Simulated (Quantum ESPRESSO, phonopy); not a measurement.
# BeSe: energy less the reference against volume, fitted and tested on a withheld row

The database entry behind the starting cell differs from later determinations by our own check (about 1.3 % short), so it need not match the best structure at ambient conditions.

System: BeSe, 1 Be and 1 Se in the cell, space group F-43m. From the study “BeSe (F-43m): phonons against volume”.

Method: DFT PBE, scalar-relativistic, plane waves, GBRV ultrasoft pseudopotentials (Quantum ESPRESSO 7.5). Settings shared by all rows: cutoff 45 Ry. The q-mesh is coarse, and the expansion can converge slowly with it.

Computed values, one withheld:

```
volume (Å³/atom)  energy less the reference (meV/atom)
          16.857                                     ?
          17.118                                  1.03
          17.378                                  0.00
          17.639                                  0.81
            17.9                                  3.34
           18.16                                  7.46
          18.421                                 13.06
```

**Question.** Choose a law, fit it, and give the withheld energy less the reference (volume = 16.857 Å³/atom).

**Law.** Energy against volume follows the Birch–Murnaghan form, which is a polynomial in the Eulerian strain: third order, a cubic in t = (V/17.639)^(−2/3) − 1. In symbols, E = c0 + c1 t + c2 t² + c3 t³, with energy less the reference in meV/atom.

**Fit.** Least squares on 6 rows gives c0 = 0.81063, c1 = -171.808, c2 = 9050.22 and c3 = 11.1776.

```
volume (Å³/atom)           t  computed     fit  computed − fit
          17.118    0.020189      1.03   1.031          -0.001
          17.378   0.0099878      0.00  -0.003           0.003
          17.639           0      0.81   0.811          -0.001
            17.9  -0.0097444      3.34   3.344          -0.004
           18.16   -0.019219      7.46   7.455           0.005
          18.421   -0.028505     13.06  13.061          -0.001
```

The slope vanishes at t = 0.009492, so the minimum lies at V = 17.639 × (1 + t)^(−3/2) = 17.39 Å³/atom. There B = V d²E/dV² = (4/9)(1 + t)² (d²E/dt²) / V = 75.5 GPa.

**Prediction.** At volume = 16.857 Å³/atom, t = 0.030692, so the law predicts 4.063 meV/atom. The computed value is 4.06 meV/atom, within one unit of its last digit of the prediction. The row lies beyond the fitted rows, so this is an extrapolation. The miss is of the size of the rounding of the printed values.

Measured cost of this study's runs, whether or not they are used above (PBE, BeSe, cutoff 45 Ry), on shared hosts:

| program | run | atoms | k-mesh | supercell | hardware | runs | wall time |
| --- | --- | --- | --- | --- | --- | --- | --- |
| Quantum ESPRESSO's pw.x | SCF | 2 | 6×6×6 | – | 8 MPI ranks of Arm Neoverse V2 | 1 | 1.5 s |
| Quantum ESPRESSO's pw.x | cell relaxation | 2 | 8×8×8 | – | 8 MPI ranks of Arm Neoverse V2 | 1 | 6.7 s |
| Quantum ESPRESSO's pw.x | SCF | 2 | 8×8×8 | – | 8 MPI ranks of Arm Neoverse V2 | 7 | 2.1 to 2.3 s each |
| Quantum ESPRESSO's ph.x | phonons by linear response | 2 | 8×8×8 | – | 8 MPI ranks of Arm Neoverse V2 | 7 | 22 to 26 s each |
| Quantum ESPRESSO's pw.x | SCF | 16 in the unit cell | 3×3×3 | 2×2×2 | 4 MPI ranks of Arm Neoverse V2 | 8 | 55 to 65 s each |

Each time is that of one step. Some steps read the files of earlier runs, which need not all be listed here.

[Logs are printed without paths, hosts, clocks, repeated set-up lines and the standing remarks that a program may print on its own settings, such as how far it seeks lower states.]

[Hosts, paths, dates, database ids (printed as entryN), source tags and the programs' standing remarks are cut or masked in the printed files.]

[A step with changed settings may run another functional than the one named; its input shows which.]
